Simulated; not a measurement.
# The substitutional impurity Lu_Li in LiCl (Fm-3m) at charge +2, part 2 of 2

One charge state (+2) of a substitutional impurity in LiCl (Fm-3m), run in a cell of 32 host atoms with 1 Li taken out and 1 Lu put in.

Plane-wave PAW DFT, LDA; relaxation and single points of a defect supercell at fixed charge in a uniform background.

So far: Set-up; Relaxation, LDA.

### Step 3. Single point on the relaxed structure

Level of this step: plane-wave PAW DFT, LDA; single point of a charged defect supercell on the structure relaxed with LDA; PAW set soft_1.

The relaxed structure is kept and the sampling changed to a 2×2×2 shifted mesh. This run also reports how far each state near the gap is spread.

The sampling is now a 2×2×2 shifted mesh.

Input file qp2.point/input.yaml:

```yaml
crystal:
  checkpoint: "../qp2.relax.run"
  host: checkpoint
total_charge: 2
basis:
  ecutwfc: 420
  xc_grid: 2
hamiltonian:
  xc: lda
  pseudopotentials: { kind: paw, paw: { folder: soft_1 }, xc_functional: pbe }
kpoints:
  mp_grid: { grid: [2, 2, 2], shift: [0.5, 0.5, 0.5] }
scf:
  occupations: { method: fermi_dirac, width: 0.01 }
  max_iter: 100
output:
  forces: true
  eigenvalues: true
  charged_corrections:
    epsilon: 3.15
    static_epsilon: 9.35
    defect_position: [0.25, 0.5, 0.25]
  eigenstates: { localisation: true }
  populations: true
  band_densities: [{ bands: [v1, v1] }, { bands: [c1, c1] }]
  write_density: true
  write_potential: true
  volumetric_format: npy
  elf: true
checkpoint:
  write: "../qp2.point.run"
  compress: false
  write_wavefunctions: false
  write_every: 100000
```

On the command line:

```
$ dft run input.yaml --threads 4 --pin off --max-ram 15073MiB --backend cpu --events-out ev --progress --plain --runs-dir out
```

Numbers of over 12 decimals in the logs are rounded to 6 here.

What it wrote:

```text
[...]
crystal.checkpoint: the structure is that of <dir>, a `relax` run, at its step 4: its result, under lda at a charge of 2 e; 32 atoms read, 0 with a starting moment; no density is read with it (checkpoint.read); crystal.structure_sha256 for this input is
Lu: projections on atomic orbitals take those of the free atom [Kr 4d10] 4f14 5s2 5p6 5d1 6s2, of charge +0.00 (hamiltonian.pseudopotentials.projection_atoms); the dataset's partial waves leave at most 4.6e-5 of an orbital's norm unspanned inside its sphere
[...]
Crystal: 32 atoms, lattice volume = 489.340 Å³
Basis set: ecut = 420 eV, 9597 PW (Γ), exchange–correlation on 120×120×120 points (8 copies of the dense FFT grid, shifted against one another)
Bands: 122, of which v1, the nominal top of the filled ones, is band 90 counted from 1 (89 counted from 0)
Symmetry: 1 space group operations
[...]
k-points: 4 of 8 (time reversal used)
[...]
SCF iter   1: F=—  HF=-34356.724829 eV  |F-HF|=—  |Δ(HF+E_count)|=         —  Δρ=1.88e-1  dr2=5.71e2  ethr=3.10e-3  ⟨swp⟩=8.5  Hψ=2497  notcnv=0  defer=71
[...]
SCF iter  11: F=-34296.486297 eV  HF=-34296.486297 eV  |F-HF|=1.47e-9  |Δ(HF+E_count)|=   3.59e-7  Δρ=1.16e-6  dr2=6.82e-9  ethr=5.56e-11  ⟨swp⟩=24.8  Hψ=5791  notcnv=0
SCF 1 converged in 11 iterations: F = -34296.486297 eV  dr2 = 6.82e-9
[...]
SCF converged after 11 iterations
Free energy (F): -34296.486297 eV
[...]
Internal energy: -34296.486297 eV  (E = F + TS)
E sigma→0 (E₀):  -34296.486297 eV
Fermi energy:    5.680350 eV
[...]
--- Forces (eV/Å), atoms counted from 1 ---
  atom   1  Li     0.00000644     0.00085477     0.00226839
  atom   2  Li     0.00232434     0.00073778    -0.00377665
  atom   3  Li    -0.00731579     0.00098696     0.00382755
  atom   4  Li    -0.00571966    -0.00268862     0.00388673
  [... 1 atom left out ...]
  atom   6  Li    -0.00468851     0.00291408    -0.00046247
  atom   7  Lu     0.00048986    -0.00170586     0.00016131
  [... 10 atoms left out ...]
  atom  18  Cl     0.00458939    -0.00006286     0.02277292
  atom  19  Cl     0.00264607     0.02311625    -0.00320275
  [... 2 atoms left out ...]
  atom  22  Cl     0.02300697    -0.00103172    -0.00475406
  [... 1 atom left out ...]
  atom  24  Cl    -0.02089484     0.00141210    -0.00030648
  [... 2 atoms left out ...]
  atom  27  Cl    -0.00023573    -0.02377273    -0.00153664
  atom  28  Cl    -0.00433347    -0.00373566    -0.02323972
  [... 4 atoms left out ...]
  max |Σ_I F_I| component: 4.58e-6 eV/Å
--- Charged-cell corrections in eV (Makov–Payne, q = +2.000 e, ε = 3.150 of the electrons, 9.350 with the ions) ---
[...]
E_corr1          = +3.351203  (monopole, q²α_M/2εL)
  F Makov-Payne    = n/a  (the rows are of the electrons' constant alone; dft place-levels tells what screens the charge)
[...]
--- Band table (eV) ---
[...]
[... further k-points left out ...]
--- Löwdin populations: 32 sites ---
  site symbol       q [e]
     0     Li      2.3196
     1     Li      2.3196
     2     Li      2.3196
     3     Li      2.3196
  [... 1 atom left out ...]
     5     Li      2.3197
     6     Lu     24.3667
  [... 10 atoms left out ...]
    17     Cl      7.3404
    18     Cl      7.3402
  [... 2 atoms left out ...]
    21     Cl      7.3401
  [... 1 atom left out ...]
    23     Cl      7.3404
  [... 2 atoms left out ...]
    26     Cl      7.3406
    27     Cl      7.3402
  [... 4 atoms left out ...]
  spilling = 0.005836 (of n_electrons = 180.000000)
--- Band densities, each state counted as filled ---
  window                                       electrons  max residual (eV)  cut levels
  bands: [v1, v1]                               2.000000             3.4e-9           4
  bands: [c1, c1]                               2.000000             3.5e-4           1
```

It took 5.2 s on 4 threads of AMD EPYC 9R45, shared host; peak memory 1.4 GiB.

The column dr2 measures how far the density is from self-consistency, as an energy; F and HF (Harris–Foulkes) agree once it is small.

Under LDA at a 2×2×2 shifted mesh the largest force component on this structure is 0.02 eV/Å.

States next to the filling edge at the first k-point, on the run's own zero (eigenstates.tsv). The participation number counts the atoms that a state is spread over, of 32; bands count from 0.

| spin | band | energy (eV) | occupation | participation | largest share on | share |
| --- | --- | --- | --- | --- | --- | --- |
| both | 84 | 2.936 | 2.00 | 9.1 | Cl29 | 0.27 |
| both | 85 | 3.017 | 2.00 | 10.9 | Cl31 | 0.12 |
| both | 86 | 3.018 | 2.00 | 10.9 | Cl21 | 0.12 |
| both | 87 | 3.094 | 2.00 | 13.3 | Cl26 | 0.13 |
| both | 88 | 3.095 | 2.00 | 13.2 | Cl30 | 0.13 |
| both | 89 | 3.095 | 2.00 | 13.3 | Cl17 | 0.13 |
| both | 90 | 8.280 | 0.00 | 3.0 | Lu7 | 0.56 |
| both | 91 | 8.280 | 0.00 | 3.0 | Lu7 | 0.56 |
| both | 92 | 8.281 | 0.00 | 3.0 | Lu7 | 0.56 |
| both | 93 | 9.996 | 0.00 | 23.8 | Lu7 | 0.10 |
| both | 94 | 10.421 | 0.00 | 5.4 | Lu7 | 0.39 |

Under LDA at the first k-point of a 2×2×2 shifted mesh, the highest filled state is spread over 13 of 32 atoms, and the lowest empty one, 5.19 eV above it, is spread over 3 of 32 atoms.

Löwdin populations of the atoms near the centre, and their excess over far atoms of the same element, which can also hold differences between inequivalent host sites (the log counts sites from 0):

| atom | distance from the centre (Å) | electrons | excess |
| --- | --- | --- | --- |
| Lu7 | 0.01 | 24.367 | - |
| Cl24 | 2.52 | 7.340 | -0.234 |
| Cl18 | 2.52 | 7.340 | -0.234 |
| Cl19 | 2.52 | 7.340 | -0.234 |
| Cl27 | 2.52 | 7.341 | -0.233 |
| Cl28 | 2.53 | 7.340 | -0.234 |
| Cl22 | 2.53 | 7.340 | -0.234 |
| Li4 | 3.64 | 2.320 | -0.001 |

Smooth density of the highest filled band in the ac plane at fractional y = 0.500, through the centre, with atoms of Li and Lu and Cl within 0.45 Å of it.

Ten steps, logarithmic in the rise over the least value, from '0' (0.000 Å⁻³) to '9' (0.060 Å⁻³), each cell a mean:
```
453100001111111000001344
432000023321011100001244
321122245531011100001233
101344477642001000000111
013577699741000000000000
024799799641000000000000
025899787520000000000000
035787565310000000000000
025664332111221100000110
023432110023443200001111
012210000134444200000111
110000001244344200000001
000000001344453100111111
000000001344432112344321
000000000233210135676531
000000010011100257997531
000002331000001368997420
000014530000001357764210
000024420000002478974200
010012100000013689974200
222100000000024678753101
443200000000023455431123
554210000000112232210234
354200000000100000001344
```
Columns run along a (8.6 Å), rows up along c (8.6 Å). Atoms in or near the plane, at fractional coordinates: Li at (0.99, 0.51), Lu at (0.25, 0.25), Li at (0.51, 0.99), Li at (0.75, 0.75), Cl at (0.00, 0.00), Cl at (0.25, 0.75), Cl at (0.50, 0.50), Cl at (0.75, 0.25).

Smooth density of the lowest empty band in the ac plane at fractional y = 0.500, through the centre, with atoms of Li and Lu and Cl within 0.45 Å of it.

Ten steps, logarithmic in the rise over the least value, from '_' (0.00 Å⁻³) to '@' (0.19 Å⁻³), each cell a mean:
```
==--....::::::..____________________....::====--
++--..__......________________________..::::..==
==::..______________________________________::==
::..________________________________________::::
....________________________________________....
______________________________________________..
______________________........__________________
______________________..::::..__________________
____________________..::----..__________________
____________________::==++--__......____________
__________..::::..__::==++::----::..____________
________..--------....::--++++--::..____________
______..--==++++==--__..::====::....____________
____..--++**####++--____..::::..________________
__..--++**%%%%%%++..----..______________________
..--++**%%@@@@%%==++++==--..____________________
--==**%%@@@@@@##%%%%##++--::__________________..
==++##@@@@@@@@@@@@@@##++--::________________..::
==**%%@@@@%%@@@@@@%%**==--..________________..::
==++****++@@@@@@%%**++--..__________________..::
--====--**@@@@%%**++--..______________________..
......==**%%##**++--..____________________......
..__..==++****++--..__________________....::----
::....--======--::____________________..::==++==
```
Columns run along a (8.6 Å), rows up along c (8.6 Å). Atoms in or near the plane, at fractional coordinates: Li at (0.99, 0.51), Lu at (0.25, 0.25), Li at (0.51, 0.99), Li at (0.75, 0.75), Cl at (0.00, 0.00), Cl at (0.25, 0.75), Cl at (0.50, 0.50), Cl at (0.75, 0.25).

ELF in the ac plane at fractional y = 0.500, through the centre, with atoms of Li and Lu and Cl within 0.45 Å of it. It is the smooth field of the valence electrons, not physical close to the nuclei.

Values in units of 1e-1, 13 rows by 16 columns, each cell a mean:
```
7.1 7.9 3.4 0.7 1.7 2.1 0.8 3.9 5.8 0.8 0.4 0.4 0.4 4.7 8.5 7.1
6.7 3.0 2.0 5.9 7.7 7.9 5.1 0.8 0.3 0.6 0.7 0.4 0.3 2.8 7.1 7.8
0.8 1.9 7.0 7.9 6.3 8.4 6.9 1.3 0.3 0.4 0.4 2.4 6.0 1.1 1.4 1.6
0.4 4.5 8.4 6.5 5.9 8.3 4.7 0.6 0.7 0.9 0.4 5.6 6.4 0.6 0.4 0.3
0.4 3.7 7.9 8.3 7.8 4.8 1.4 4.1 6.6 6.8 3.7 0.6 0.3 0.6 0.6 0.4
4.4 1.0 2.8 3.2 1.9 1.2 5.7 8.2 7.4 8.5 6.9 1.4 0.3 0.5 0.4 2.2
6.5 0.5 0.4 0.3 0.4 3.5 8.2 6.4 4.8 8.4 5.6 0.7 0.4 0.4 0.6 7.1
0.3 0.5 0.7 0.5 0.8 2.2 6.6 8.2 8.1 6.0 1.6 2.6 4.9 5.2 2.5 0.8
0.4 0.6 0.9 4.3 6.8 5.4 2.1 3.9 3.2 1.2 4.6 8.0 8.2 8.5 6.8 1.4
0.3 0.4 4.0 8.2 7.9 7.1 1.1 0.4 0.4 3.3 8.1 6.6 4.4 8.3 6.3 1.0
2.8 1.8 4.2 7.7 7.0 2.8 0.6 0.5 0.5 4.7 8.4 8.0 8.0 7.3 2.6 1.3
8.1 7.0 3.2 1.7 0.9 0.6 0.7 0.4 0.3 2.0 5.8 6.6 5.2 1.9 2.9 7.0
5.2 8.2 6.1 0.9 0.3 0.4 0.3 2.4 7.1 2.2 0.6 0.8 0.4 2.5 7.7 7.2
```
Columns run along a (8.6 Å), rows up along c (8.6 Å). Atoms in or near the plane, at fractional coordinates: Li at (0.99, 0.51), Lu at (0.25, 0.25), Li at (0.51, 0.99), Li at (0.75, 0.75), Cl at (0.00, 0.00), Cl at (0.25, 0.75), Cl at (0.50, 0.50), Cl at (0.75, 0.25).

### Step 4. A series in k-mesh

Input file qp2.s0/input.yaml:

```yaml
crystal:
  checkpoint: "../qp2.relax.run"
  host: checkpoint
total_charge: 2
basis:
  ecutwfc: 420
  xc_grid: 2
hamiltonian:
  xc: lda
  pseudopotentials: { kind: paw, paw: { folder: soft_1 }, xc_functional: pbe }
kpoints:
  mp_grid: { grid: [1, 1, 1] }
scf:
  occupations: { method: fermi_dirac, width: 0.01 }
  max_iter: 100
output:
  forces: true
  eigenvalues: true
  charged_corrections:
    epsilon: 3.15
    static_epsilon: 9.35
    defect_position: [0.25, 0.5, 0.25]
checkpoint:
  write: "../qp2.s0.run"
  compress: false
  write_wavefunctions: false
  write_every: 100000
```

Single points on the same structure, on AMD EPYC 9R45, shared host:

| setting | threads | energy less the last (eV) | largest force (eV/Å) | SCF cycles | time | peak memory (GiB) |
| --- | --- | --- | --- | --- | --- | --- |
| 1x1x1 Gamma | 4 | 0.2833 | 0.023 | 11 | 1.1 s | 0.60 |
| 1x1x1 quarter point | 4 | 0.0987 | 0.048 | 12 | 1.8 s | 0.72 |
| 1x1x1 zone corner | 4 | 0.1565 | 0.074 | 11 | 1.1 s | 0.71 |
| 2x2x2 Gamma | 4 | 0.0018 | 0.024 | 12 | 3.8 s | 1.6 |
| 3x3x3 Gamma | 4 | 0.0000 | 0.024 | 11 | 13 s | 1.7 |

From the caveats of place-levels on the LDA run of this state at a 2×2×2 shifted mesh, each cut to its opening words:

- charge +2: it parts from the run at its places by a charge that spreads by about 1.4 Å along one vector (1.2 Å or more is wide), by its potential at epsilon 3.15, taken [...]
- charge +2: its alignment with the host at atomic sites is doubtful: the mean over the far sites moves by +0.2916 eV from their farther parts to their nearer, more than [...]

### Step 5. Results

| Quantity | Value |
| --- | --- |
| charge | +2 |
| total moment | none, the run has no spin polarisation |
| energy gained in the first finished relaxation of this state as set up | 0.74 eV, from the randomly displaced start |
| largest displacement from the ideal sites | 0.14 Å |
| neighbours of Lu7 | Cl 2.52, Cl 2.52, Cl 2.52, Cl 2.52, Cl 2.52, Cl 2.52 Å |
| move of Lu7 off its site | 0.00 Å |
| highest filled state at the first k-point | spread over 13 of 32 atoms |
| lowest empty state at the first k-point | 5.19 eV above it, spread over 3 of 32 atoms |

In words: At charge +2 the cell relaxes by 0.74 eV from its start (a figure that depends in part on that start) in its first finished relaxation; after the last one (LDA) atoms stand up to 0.14 Å from the ideal sites; at the first k-point the highest filled state is spread over 13 of 32 atoms and the lowest empty one lies 5.19 eV above it. place-levels (LDA) holds charge +2 at 0 μB, and puts (+2/+1) at 4.51 eV above the valence top, with a gap of 6.48 eV. The energy fell by 0.737 eV from the randomly displaced start; against the sites as typed, Li8 ends farthest off, by 0.14 Å, once the mean shift is taken out. Against a neutral run at the same places, place-levels reads the difference in charge as wide (1.41 Å where it is widest against the cell, wide from 1.22 Å); the carrier so read can be that of either run. Keep in mind: the images are only 8.6 Å apart; LDA makes the gap too small and tends to spread out bound carriers; spin–orbit coupling, which can matter with heavy atoms, is left out.

[Logs are printed without paths, hosts, clocks, repeated set-up lines and the standing remarks that a program may print on its own settings, such as how far it seeks lower states.]

[Hosts, paths, dates, database ids (printed as entryN), source tags and the programs' standing remarks are cut or masked in the printed files.]

[A defect's name tells the site on which it was built; relaxed atoms can leave that site.]

[For some hosts the program warned that the k-mesh of the response run may be too coarse for force constants and the static dielectric constant; such warnings are not shown here.]
